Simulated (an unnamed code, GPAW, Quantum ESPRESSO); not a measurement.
# Monolayer T-TiS2: surface electronic structure, part 5 of 7

Aim: the bands that angle-resolved photoemission would see on monolayer T-TiS2, and the vacuum level.

unnamed code, Quantum ESPRESSO 7.5 and GPAW 26.7.0; DFT, PBEsol, plane-wave PAW, default files, scalar-relativistic (the session's first sound run).

So far, gap on the k-mesh (eV): step 3 (relaxation, PBEsol) 0.0578; step 4 (layer-resolved bands, DOS and potential, PBEsol) 0.0696; step 5 (Quantum ESPRESSO: self-consistent run) 0.0708.

## 8. Quantum ESPRESSO: bands

Level of this step: DFT, PBEsol, plane waves, ultrasoft GBRV pseudopotentials, scalar-relativistic (Quantum ESPRESSO).

The bands are solved at chosen points on the fixed potential, and their plane-wave coefficients give each state's share by layer.

Input file bands.in:

```
&control
  calculation = 'bands'
  prefix = 'pes'
  outdir = './tmp'
  pseudo_dir = './pp'
  verbosity = 'high'
/
&system
  ibrav = 0
  nat = 3
  ntyp = 2
  ecutwfc = 40.0
  ecutrho = 200.0
  occupations = 'smearing'
  nbnd = 20
  smearing = 'fd'
  degauss = 0.00147
/
&electrons
  conv_thr = 1.8e-08
  mixing_beta = 0.3
  electron_maxstep = 120
  mixing_mode = 'local-TF'
  diago_full_acc = .true.
/
ATOMIC_SPECIES
S 32.0600 s_pbesol_v1.4.uspp.F.UPF
Ti 47.8670 ti_pbesol_v1.4.uspp.F.UPF
CELL_PARAMETERS angstrom
 3.412000000 0.000000000 0.000000000
 -1.706000000 2.954878678 0.000000000
 0.000000000 0.000000000 17.847500000
ATOMIC_POSITIONS crystal
S 0.333333333 0.666666667 0.577936155
Ti 0.000000000 -0.000000000 0.500000000
S 0.666666667 0.333333333 0.422063845
K_POINTS crystal
48
 0.33333333 0.33333333 0.00000000 1
 0.31666667 0.31666667 0.00000000 1
 0.30000000 0.30000000 0.00000000 1
 0.28333333 0.28333333 0.00000000 1
 0.26666667 0.26666667 0.00000000 1
 0.25000000 0.25000000 0.00000000 1
 ! [... 40 more points ...]
 0.36666667 0.26666667 0.00000000 1
 0.35000000 0.30000000 0.00000000 1
```

Run with:

```bash
$ OMP_NUM_THREADS=1 mpirun -n 4 pw.x -nk 4 -in bands.in > bands.out
```

What it wrote:

```text
[banner, memory and clock lines left out]
Program PWSCF v.7.5 starts

          URL

     Atomic positions and unit cell read from directory:
     ./tmp/pes.save/

     Message from routine setup:
     using ibrav=0 with symmetry is DISCOURAGED, use correct ibrav instead

     G-vector sticks info

     bravais-lattice index     =            0
     lattice parameter (alat)  =       6.4477  a.u.
     unit-cell volume          =    1214.2907 (a.u.)^3
     number of atoms/cell      =            3
     number of atomic types    =            2
     number of electrons       =        24.00
     number of Kohn-Sham states=           20
     kinetic-energy cutoff     =      40.0000  Ry
     charge density cutoff     =     200.0000  Ry
     Exchange-correlation= SLA  PW   PSX  PSC
                           (   1   4  10   8   0   0   0)

     celldm(1)=   6.447746  celldm(2)=   0.000000  celldm(3)=   0.000000
     celldm(4)=   0.000000  celldm(5)=   0.000000  celldm(6)=   0.000000

     crystal axes: (cart. coord. in units of alat)
               a(1) = (   1.000000   0.000000   0.000000 )
               a(2) = (  -0.500000   0.866025   0.000000 )
               a(3) = (   0.000000   0.000000   5.230803 )

     reciprocal axes: (cart. coord. in units 2 pi/alat)
               b(1) = (  1.000000  0.577350 -0.000000 )
               b(2) = (  0.000000  1.154701  0.000000 )
               b(3) = (  0.000000 -0.000000  0.191175 )

     PseudoPot. # 1 for S  read from file:
     ./pp/s_pbesol_v1.4.uspp.F.UPF
     Pseudo is Ultrasoft + core correction, Zval =  6.0
     Generated by new atomic code, or converted to UPF format
     Using radial grid of  907 points,  6 beta functions with:
                l(1) =   0
                l(2) =   0
                l(3) =   1
                l(4) =   1
                l(5) =   2
                l(6) =   2
     Q(r) pseudized with  8 coefficients,  rinner =    1.300   1.300   1.300
                                                       1.300   1.300

     PseudoPot. # 2 for Ti read from file:
     ./pp/ti_pbesol_v1.4.uspp.F.UPF
     Pseudo is Ultrasoft + core correction, Zval = 12.0
     Generated by new atomic code, or converted to UPF format
     Using radial grid of  851 points,  6 beta functions with:
                l(1) =   0
                l(2) =   0
                l(3) =   1
                l(4) =   1
                l(5) =   2
                l(6) =   2
     Q(r) pseudized with  6 coefficients,  rinner =    1.000   1.000   1.000
                                                       1.000   1.000

     atomic species   valence    mass     pseudopotential
     S                 6.00    32.06000     S ( 1.00)
     Ti               12.00    47.86700     Ti( 1.00)

     12 Sym. Ops., with inversion, found

                                    s                        frac. trans.

      isym =  1     identity

 cryst.   s( 1) = (     1          0          0      )
                  (     0          1          0      )
                  (     0          0          1      )

 cart.    s( 1) = (  1.0000000  0.0000000  0.0000000 )
                  (  0.0000000  1.0000000  0.0000000 )
                  (  0.0000000  0.0000000  1.0000000 )

      isym =  2     180 deg rotation - cart. axis [1,0,0]

 cryst.   s( 2) = (     1          0          0      )
                  (    -1         -1          0      )
                  (     0          0         -1      )

 cart.    s( 2) = (  1.0000000  0.0000000  0.0000000 )
                  (  0.0000000 -1.0000000  0.0000000 )
                  (  0.0000000  0.0000000 -1.0000000 )

      isym =  3     120 deg rotation - cryst. axis [0,0,1]

 cryst.   s( 3) = (     0          1          0      )
                  (    -1         -1          0      )
                  (     0          0          1      )

 cart.    s( 3) = ( -0.5000000 -0.8660254  0.0000000 )
                  (  0.8660254 -0.5000000  0.0000000 )
                  (  0.0000000  0.0000000  1.0000000 )

      isym =  4     120 deg rotation - cryst. axis [0,0,-1]

 cryst.   s( 4) = (    -1         -1          0      )
                  (     1          0          0      )
                  (     0          0          1      )

 cart.    s( 4) = ( -0.5000000  0.8660254  0.0000000 )
                  ( -0.8660254 -0.5000000  0.0000000 )
                  (  0.0000000  0.0000000  1.0000000 )

      isym =  5     180 deg rotation - cryst. axis [0,1,0]

 cryst.   s( 5) = (    -1         -1          0      )
[...]
cart.    s( 5) = ( -0.5000000 -0.8660254  0.0000000 )
[...]
isym =  6     180 deg rotation - cryst. axis [1,1,0]

 cryst.   s( 6) = (     0          1          0      )
[...]
cart.    s( 6) = ( -0.5000000  0.8660254  0.0000000 )
[...]
isym =  7     inversion

 cryst.   s( 7) = (    -1          0          0      )
[...]
cart.    s( 7) = ( -1.0000000  0.0000000  0.0000000 )
[...]
isym =  8     inv. 180 deg rotation - cart. axis [1,0,0]

 cryst.   s( 8) = (    -1          0          0      )
[...]
cart.    s( 8) = ( -1.0000000  0.0000000  0.0000000 )
[...]
isym =  9     inv. 120 deg rotation - cryst. axis [0,0,1]

 cryst.   s( 9) = (     0         -1          0      )
[...]
cart.    s( 9) = (  0.5000000  0.8660254  0.0000000 )
[...]
isym = 10     inv. 120 deg rotation - cryst. axis [0,0,-1]

 cryst.   s(10) = (     1          1          0      )
[...]
cart.    s(10) = (  0.5000000 -0.8660254  0.0000000 )
[...]
isym = 11     inv. 180 deg rotation - cryst. axis [0,1,0]

 cryst.   s(11) = (     1          1          0      )
                  (     0         -1          0      )
                  (     0          0          1      )

 cart.    s(11) = (  0.5000000  0.8660254  0.0000000 )
                  (  0.8660254 -0.5000000  0.0000000 )
                  (  0.0000000  0.0000000  1.0000000 )

      isym = 12     inv. 180 deg rotation - cryst. axis [1,1,0]

 cryst.   s(12) = (     0         -1          0      )
                  (    -1          0          0      )
                  (     0          0          1      )

 cart.    s(12) = (  0.5000000 -0.8660254  0.0000000 )
                  ( -0.8660254 -0.5000000  0.0000000 )
                  (  0.0000000  0.0000000  1.0000000 )

   Cartesian axes

     site n.     atom                  positions (alat units)
         1        S      tau(   1) = (  -0.0000000   0.5773503   3.0230702  )
[...]
k(    8) = (   0.2166667   0.3752777   0.0000000), wk =   0.0416667
        k(    9) = (   0.2000000   0.3464102   0.0000000), wk =   0.0416667
        k(   10) = (   0.1833333   0.3175426   0.0000000), wk =   0.0416667
        k(   11) = (   0.1666667   0.2886751   0.0000000), wk =   0.0416667
        k(   12) = (   0.1500000   0.2598076   0.0000000), wk =   0.0416667
        k(   13) = (   0.1333333   0.2309401   0.0000000), wk =   0.0416667
        k(   14) = (   0.1166667   0.2020726   0.0000000), wk =   0.0416667
        k(   15) = (   0.1000000   0.1732051   0.0000000), wk =   0.0416667
        k(   16) = (   0.0833333   0.1443376   0.0000000), wk =   0.0416667
[...]
cryst. coord.
[...]
k(   41) = (   0.4666667   0.0666667   0.0000000), wk =   0.0416667
        k(   42) = (   0.4500000   0.1000000   0.0000000), wk =   0.0416667
        k(   43) = (   0.4333333   0.1333333   0.0000000), wk =   0.0416667
        k(   44) = (   0.4166667   0.1666667   0.0000000), wk =   0.0416667
        k(   45) = (   0.4000000   0.2000000   0.0000000), wk =   0.0416667
        k(   46) = (   0.3833333   0.2333333   0.0000000), wk =   0.0416667
        k(   47) = (   0.3666667   0.2666667   0.0000000), wk =   0.0416667
        k(   48) = (   0.3500000   0.3000000   0.0000000), wk =   0.0416667

     Dense  grid:    58081 G-vectors     FFT dimensions: (  30,  30, 160)

     Smooth grid:    41385 G-vectors     FFT dimensions: (  25,  25, 135)

     Check: negative core charge=   -0.000001

     The potential is recalculated from file :
     ./tmp/pes.save/charge-density

     negative rho (up, down):  3.948E-03 0.000E+00
     Starting wfcs are   18 randomized atomic wfcs +    2 random wfcs

     Band Structure Calculation
     Davidson diagonalization with overlap

     Computing kpt #:     1  of    12 on this pool

     Computing kpt #:     2  of    12 on this pool

     Computing kpt #:     3  of    12 on this pool

     Computing kpt #:     4  of    12 on this pool

     Computing kpt #:     5  of    12 on this pool

     Computing kpt #:     6  of    12 on this pool

     Computing kpt #:     7  of    12 on this pool

     Computing kpt #:     8  of    12 on this pool

     Computing kpt #:     9  of    12 on this pool

     Computing kpt #:    10  of    12 on this pool

     Computing kpt #:    11  of    12 on this pool

     Computing kpt #:    12  of    12 on this pool

     ethr =  7.50E-11,  avg # of iterations = 57.9

     End of band structure calculation

          k = 0.3333 0.5774 0.0000 (  5172 PWs)   bands (ev):

   -58.8902 -35.2856 -35.2856 -35.2238 -13.3320 -13.3320  -5.7465  -5.7465
    -5.5902  -4.1266  -3.8706  -3.8706  -0.4435   0.1448   0.1448   1.8100
     1.8100   6.1904   6.8277   6.8277

          k = 0.3167 0.5485 0.0000 (  5178 PWs)   bands (ev):

   -58.8903 -35.2921 -35.2785 -35.2239 -13.3387 -13.3358  -5.8389  -5.7598
    -5.4558  -4.1537  -3.8891  -3.8197  -0.4468   0.1296   0.1536   1.6889
     1.9460   6.1902   6.7034   6.8631

          k = 0.3000 0.5196 0.0000 (  5166 PWs)   bands (ev):

   -58.8904 -35.2971 -35.2712 -35.2242 -13.3652 -13.3432  -5.9386  -5.7685
    -5.2608  -4.1990  -3.9333  -3.7135  -0.4516   0.1081   0.1534   1.5848
     2.0878   6.1950   6.4822   6.9069

          k = 0.2833 0.4907 0.0000 (  5164 PWs)   bands (ev):

   -58.8908 -35.3004 -35.2639 -35.2248 -13.4133 -13.3544  -5.9896  -5.7729
    -5.0620  -4.2283  -4.0053  -3.5814  -0.4566   0.0821   0.1453   1.5015
     2.2178   6.2038   6.2558   6.9495

          k = 0.2667 0.4619 0.0000 (  5168 PWs)   bands (ev):

   -58.8912 -35.3019 -35.2566 -35.2257 -13.4835 -13.3696  -5.9869  -5.7726
    -4.8683  -4.2286  -4.1041  -3.4336  -0.4674   0.0525   0.1398   1.4382
     2.3182   6.0574   6.2000   6.9721

          k = 0.2500 0.4330 0.0000 (  5150 PWs)   bands (ev):

   -58.8918 -35.3013 -35.2495 -35.2269 -13.5747 -13.3889  -5.9309  -5.7667
    -4.6866  -4.2257  -4.1949  -3.2753  -0.4923   0.0196   0.1505   1.3917
     2.3738   5.8963   6.1404   6.8596

          k = 0.2333 0.4041 0.0000 (  5159 PWs)   bands (ev):

   -58.8925 -35.2988 -35.2428 -35.2283 -13.6842 -13.4121  -5.8250  -5.7529
    -4.5270  -4.3595  -4.1262  -3.1106  -0.5338  -0.0165   0.1840   1.3591
     2.3745   5.7652   5.9693   6.6582

          k = 0.2167 0.3753 0.0000 (  5163 PWs)   bands (ev):

   -58.8933 -35.2942 -35.2367 -35.2296 -13.8085 -13.4388  -5.7284  -5.6759
    -4.5312  -4.3603  -4.0239  -2.9442  -0.5852  -0.0552   0.2341   1.3405
     2.3194   5.6415   5.7037   6.4751

          k = 0.2000 0.3464 0.0000 (  5181 PWs)   bands (ev):

[...]
2.2169   5.4063   5.4980   6.2665

          k = 0.1833 0.3175 0.0000 (  5185 PWs)   bands (ev):

[...]
2.0819   5.1116   5.3220   6.0345

          k = 0.1667 0.2887 0.0000 (  5217 PWs)   bands (ev):

[...]
1.9328   4.8327   5.1214   5.7968

          k = 0.1500 0.2598 0.0000 (  5221 PWs)   bands (ev):

[...]
1.7898   4.5750   4.9118   5.5653

          k = 0.1333 0.2309 0.0000 (  5227 PWs)   bands (ev):

[...]
1.6742   4.3407   4.7065   5.3462

          k = 0.1167 0.2021 0.0000 (  5225 PWs)   bands (ev):

[...]
1.7559   4.1310   4.5141   5.1424

          k = 0.1000 0.1732 0.0000 (  5235 PWs)   bands (ev):

[...]
1.8825   3.9464   4.3401   4.9556

          k = 0.0833 0.1443 0.0000 (  5225 PWs)   bands (ev):

[...]
1.9998   3.7870   4.1880   4.7869

[...]
k = 0.4667 0.3464 0.0000 (  5160 PWs)   bands (ev):

[...]
2.5992   4.9394   5.1901   6.5622

          k = 0.4500 0.3753 0.0000 (  5158 PWs)   bands (ev):

[...]
2.5564   5.1754   5.3533   6.7654

          k = 0.4333 0.4041 0.0000 (  5164 PWs)   bands (ev):

[...]
2.4950   5.4417   5.5503   7.0423

          k = 0.4167 0.4330 0.0000 (  5168 PWs)   bands (ev):

[...]
2.4146   5.7172   5.7528   7.1582

          k = 0.4000 0.4619 0.0000 (  5178 PWs)   bands (ev):

   -58.8908 -35.3107 -35.2527 -35.2250 -13.4326 -13.3415  -6.3626  -5.6576
    -4.7075  -4.2975  -3.8966  -3.5639  -0.6413   0.0954   0.1838   1.6190
     2.3158   5.9322   5.9934   7.0338

          k = 0.3833 0.4907 0.0000 (  5172 PWs)   bands (ev):

   -58.8906 -35.3052 -35.2612 -35.2245 -13.3963 -13.3366  -6.2146  -5.6825
    -4.9642  -4.2617  -3.9012  -3.6529  -0.5450   0.1253   0.1520   1.5935
     2.2009   6.0677   6.2666   6.9157

          k = 0.3667 0.5196 0.0000 (  5176 PWs)   bands (ev):

   -58.8904 -35.2991 -35.2698 -35.2241 -13.3648 -13.3330  -6.0510  -5.7068
    -5.2201  -4.2112  -3.8865  -3.7490  -0.4817   0.1349   0.1447   1.6207
     2.0739   6.1500   6.5280   6.8395

          k = 0.3500 0.5485 0.0000 (  5168 PWs)   bands (ev):

   -58.8903 -35.2926 -35.2781 -35.2238 -13.3419 -13.3312  -5.8779  -5.7286
    -5.4492  -4.1558  -3.8724  -3.8345  -0.4508   0.1348   0.1509   1.6965
     1.9411   6.1843   6.7459   6.8139

     XML data file, pseudopotentials, collected wavefunctions

```

A(k,E), total over k along the path and E. Zero: valence-band maximum.

Ten even steps from '0' (0.01 eV⁻¹) to '9' (4.14 eV⁻¹), each cell a mean:
```
742101477530003433441000024347
002333210000000022100000000000
000000100000000000011111000000
777665444310001246666555667777
444443444544444542111112111234
011123334577577432100000023210
000000000003941012333344310000
000000000036264100000000000000
000001334771015775300000000000
000133114423333313576433200000
013310333100000020001444664210
985235441000000023111111124689
235884233457775435535777777432
014213312320002320242000001410
541125774100000037644333332245
777762102333233321242111111367
000000000001110000002310123310
000000000000000000000023320000
000000000000000000000000000000
000000000000000000000000000000
000000000000000000000000000000
000000000000000000000000000000
```
Columns: k along the path (Å⁻¹) from 0 to 2.90; rows upwards: E (eV) from -7.67 to 3.39.

Peaks of A(k,E) at the labelled points: for each region the eleven nearest the zero at most, each over 6 % of that point's highest, and the highest may be left out; weight and spread sum the levels within three half widths or 0.3 eV, so near peaks share levels. Peaks of the spectral function, the first 40 of 60 rows:

| point | weight on | E (eV) | A (1/eV) | weight near the peak | rms spread of levels (eV) |
| --- | --- | --- | --- | --- | --- |
| K | total | -4.27 | 8.788 | 3 | 0.074 |
| K | total | -4.13 | 5.815 | 3 | 0.074 |
| K | total | -2.65 | 4.712 | 3 | 0.121 |
| K | total | -2.39 | 8.332 | 3 | 0.121 |
| K | total | 1.03 | 4.124 | 1 | 0 |
| K | total | 1.63 | 8 | 2 | 0 |
| K | total | 3.29 | 7.982 | 2 | 0 |
| K | top | -4.27 | 2.74 | 0.975 | 0.075 |
| K | top | -4.13 | 1.991 | 0.975 | 0.075 |
| K | top | -2.65 | 1.882 | 1 | 0.126 |
| K | top | -2.39 | 2.463 | 1 | 0.126 |
| K | top | 1.03 | 0.312 | 0.073 | 0 |
| K | top | 1.63 | 0.968 | 0.242 | 0 |
| K | top | 3.29 | 1.566 | 0.393 | 0 |
| K | middle | -4.27 | 1.698 | 0.509 | 0.063 |
| K | middle | -2.39 | 2.292 | 0.611 | 0.063 |
| K | middle | 1.03 | 2.547 | 0.618 | 0 |
| K | middle | 1.63 | 5.073 | 1.27 | 0 |
| K | middle | 3.29 | 3.615 | 0.905 | 0 |
| Γ | total | -4.65 | 3.988 | 1 | 0 |
| Γ | total | -2.91 | 7.902 | 2 | 0 |
| Γ | total | -1.37 | 4.002 | 1 | 0 |
| Γ | total | 0.01 | 8.257 | 2 | 0 |
| Γ | total | 0.39 | 8.335 | 2 | 0 |
| Γ | total | 1.13 | 4.127 | 1 | 0 |
| Γ | top | -4.65 | 1.058 | 0.266 | 0 |
| Γ | top | -2.91 | 1.71 | 0.432 | 0 |
| Γ | top | -1.37 | 1.263 | 0.317 | 0 |
| Γ | top | 0.01 | 3.217 | 0.807 | 0 |
| Γ | top | 0.39 | 0.755 | 0.153 | 0 |
| Γ | top | 1.13 | 0.958 | 0.234 | 0 |
| Γ | middle | -4.65 | 1.446 | 0.363 | 0 |
| Γ | middle | -2.91 | 2.986 | 0.757 | 0 |
| Γ | middle | -1.37 | 0.652 | 0.16 | 0 |
| Γ | middle | 0.01 | 0.621 | 0.102 | 0 |
| Γ | middle | 0.39 | 5.046 | 1.262 | 0 |
| Γ | middle | 1.13 | 1.204 | 0.287 | 0 |
| M | total | -5.33 | 3.95 | 1 | 0 |
| M | total | -4.11 | 4.004 | 1 | 0 |
| M | total | -2.83 | 7.16 | 2 | 0.028 |

Levels are drawn here with a half width of 0.08 eV, so heights of A(k,E) don't compare between steps with other widths.

(Continued in part 6 of 7.)

[Logs are printed without paths, hosts, clocks, repeated set-up lines and the standing remarks that a program may print on its own settings, such as how far it seeks lower states.]

[Hosts, paths, dates, database ids (printed as entryN), source tags and the programs' standing remarks are cut or masked in the printed files.]

[Maps of the electrostatic potential energy from the unnamed code leave out the sawtooth potential of an applied field or a dipole correction, so their vacuum need not be flat; work functions include it.]
